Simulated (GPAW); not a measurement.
# STM contrast on a 8-layer slab of Fe(100), part 2 of 2

Wanted: filled- and empty-state images of a 8-layer slab of Fe(100), with its work function.

GPAW 26.7.0; GPAW, PAW setups; slab in vacuum, relaxation (the session's first sound run).

So far, upper work function (eV): step 2 (relaxation) 3.89.

### Step 3. The slab's potential (continued)

Local density of states summed over the bias window over a1 and a2. Sample bias -1.5 V, constant height 3.5 Å over the top atom.

Ten even steps from '0' (1.29 × 1e-4 arbitrary) to '9' (1.38 × 1e-4 arbitrary):
```
44345420245434
33234432344323
44334544454334
55445555555445
44455677765544
12345789875432
00245799975420
12345789875432
44455677765544
55445555555445
44334544454334
33234432344323
44345420245434
54345410145434
```
Columns: a1 from 0 to 0.929; rows upwards: a2 from 0 to 0.929.

Tip height over the top atom over a1 and a2. Sample bias 2 V, constant current at the mean current 3.5 Å over the top atom.

Ten even steps from '_' (3.457 Å) to '@' (3.542 Å):
```
@@@@%%##**++======++**##%%@@
%%%%%%##**====--====**##%%%%
%%####**==----::----==**####
******==--::::..::::--==****
**++==--::....__....::--==++
++====--::..______..::--====
====--::..__________..::--==
++====--::..______..::--====
**++==--::....__....::--==++
******==--::::..::::--==****
%%####**==----::----==**####
%%%%%%##**====--====**##%%%%
@@@@%%##**++======++**##%%@@
@@@@%%%%****++==++****%%%%@@
```
Columns: a1 from 0 to 0.929; rows upwards: a2 from 0 to 0.929.

Local density of states summed over the bias window over a1 and a2. Sample bias 2 V, constant height 3.5 Å over the top atom.

Ten even steps from '0' (0.96 × 1e-3 arbitrary) to '9' (1.10 × 1e-3 arbitrary):
```
99876544456789
88765433345678
77654322234567
66543211123456
55432110112345
44321100011234
44321000001234
44321100011234
55432110112345
66543211123456
77654322234567
88765433345678
99876544456789
99876544456789
```
Columns: a1 from 0 to 0.929; rows upwards: a2 from 0 to 0.929.

Force by atom:

```
atom  x (eV/Å)  y (eV/Å)  z (eV/Å)   size
 Fe1     0.000     0.000     0.310  0.310
 Fe2     0.000     0.000    -0.306  0.306
 Fe3     0.000     0.000     0.086  0.086
 Fe4     0.000     0.000    -0.076  0.076
 Fe5     0.000     0.000    -0.024  0.024
 Fe6     0.000     0.000     0.019  0.019
 Fe7     0.000     0.000     0.004  0.004
 Fe8     0.000     0.000    -0.012  0.012
```

The potential is flat to 9.8e-4 eV/Å where it is read, so the vacuum is wide enough.

### Step 4. A changed run

One more run, with changed settings.

File run.py:

```python
import json
import numpy as np
from ase import Atoms
from gpaw import GPAW, PW

slab = Atoms(
    ['Fe', 'Fe', 'Fe', 'Fe', 'Fe', 'Fe', 'Fe', 'Fe'],
    positions=[
        [1.43500, 1.43500, 7.00000],
        [0.00000, 0.00000, 8.43500],
        [1.43500, 1.43500, 9.87000],
        [0.00000, 0.00000, 11.30500],
        [1.43500, 1.43500, 12.71216],
        [-0.00000, -0.00000, 14.12651],
        [1.43500, 1.43500, 15.57585],
        [-0.00000, 0.00000, 16.94845]],
    cell=[[2.87, 0.0, 0.0], [0.0, 2.87, 0.0], [0.0, 0.0, 24.045]],
    pbc=[True, True, True],
    magmoms=[2.5, 2.5, 2.5, 2.5, 2.5, 2.5, 2.5, 2.5])

slab.calc = GPAW(mode=PW(400), xc='PBE', kpts={'size': (11, 11, 1), 'gamma': True},
                 occupations={'name': 'fermi-dirac', 'width': 0.1}, nbands='160%',
                 convergence={'density': 1e-05}, maxiter=100,
                 poissonsolver={'dipolelayer': 'xy'},
                 symmetry={'tolerance': 1e-3}, txt='slab.txt')
result = {}
energy = slab.get_potential_energy()
fermi = slab.calc.get_fermi_level()
v = slab.calc.get_electrostatic_potential().mean((0, 1)) - fermi
n = slab.calc.get_pseudo_density().mean((0, 1))
L = slab.cell[2, 2]
z = np.arange(len(v)) * L / len(v)
low, high = slab.positions[:, 2].min(), slab.positions[:, 2].max()
below, above = np.interp([low - 4.8, high + 4.8], z, v)
slopes = [np.interp(x, z, np.gradient(v, z)) for x in (low - 4.8, high + 4.8)]
eps = np.array([[slab.calc.get_eigenvalues(k, s) for k in range(len(slab.calc.get_ibz_k_points()))]
                for s in range(slab.calc.get_number_of_spins())]) - fermi
top, bottom = eps[eps < 0].max(), eps[eps > 0].min()
dipole = slab.get_dipole_moment()[2]
print(f'energy {energy:.4f} eV, Fermi level {fermi:.4f} eV, dipole {dipole:.5f} e A')
print(f'potential 4.8 A off the faces, from the Fermi level: lower {below:.4f} eV, upper {above:.4f} eV')
print(f'slope of the potential there: lower {slopes[0]:.5f}, upper {slopes[1]:.5f} eV/A')
print(f'nearest levels on the mesh: {top:.4f} and {bottom:.4f} eV')
print('magnetic moment', round(slab.get_magnetic_moment(), 3))
result.update(energy=energy, fermi=fermi, dipole=dipole, below=below, above=above, slopes=slopes, edges=[top, bottom],
              z=z.tolist(), v=v.tolist(), n=n.tolist(), positions=slab.positions.tolist(),
              forces=slab.get_forces(apply_constraint=False).tolist(), moments=slab.get_magnetic_moments().tolist())
json.dump(result, open('result.json', 'w'))
```

Command:

```console
$ OMP_NUM_THREADS=1 OPENBLAS_NUM_THREADS=1 python run.py
```

Output:

```text
AssertionError
```

Run time: 0.64 s. Hardware: 1 thread of Arm Neoverse V2, shared host; peak memory 0.16 GiB.

The program refused the input before any cycle.

The fault put into the input: a dipole layer in a cell that repeats along the normal (pbc_z = true).

### Step 5. Outcome

| Quantity | Value |
| --- | --- |
| work function, both faces | 3.89 eV |
| dipole along the normal | -0.0011 e Å, near the numerical noise |
| corrugation at -1.5 V | 0.0330 Å as printed, 0.020 Å or less without short-wave noise |
| corrugation at 2 V | 0.0847 Å |

**Reading.** At -1.5 V GPAW's map carries short-wave noise, which can't be real at this height: without waves under 1.5 Å it spans 0.020 Å against 0.033 Å printed. The reading below uses the filtered value, which may still be too high. The corrugation at constant current is largest at 2 V, where the tip height varies by 0.085 Å over the cell. Negative sample bias images filled states, positive bias empty ones. The measured value for this face is 4.75 eV (as compiled in "Anisotropic work function of elemental crystals", 2019, arxiv:1902.07811); the relaxed upper face lies 0.86 eV under it with PBE. Measured work functions scatter by a tenth of an eV or more between methods. The images are of Tersoff-Hamann type: an s-wave tip, no tip-sample forces, heights closer than in a microscope. The small printed dipole stands for a step of 24 meV from the lower to the upper face, and the probes find 3.5 meV; values this small are near the numerical noise of both. One magnetic start was tried; another order may lie lower. The in-plane lattice was kept as typed, which isn't the functional's own and leaves some strain; spin-orbit coupling and temperature are left out.

[Logs are printed without paths, hosts, clocks, repeated set-up lines and the standing remarks that a program may print on its own settings, such as how far it seeks lower states.]

[Hosts, paths, dates, database ids (printed as entryN), source tags and the programs' standing remarks are cut or masked in the printed files.]
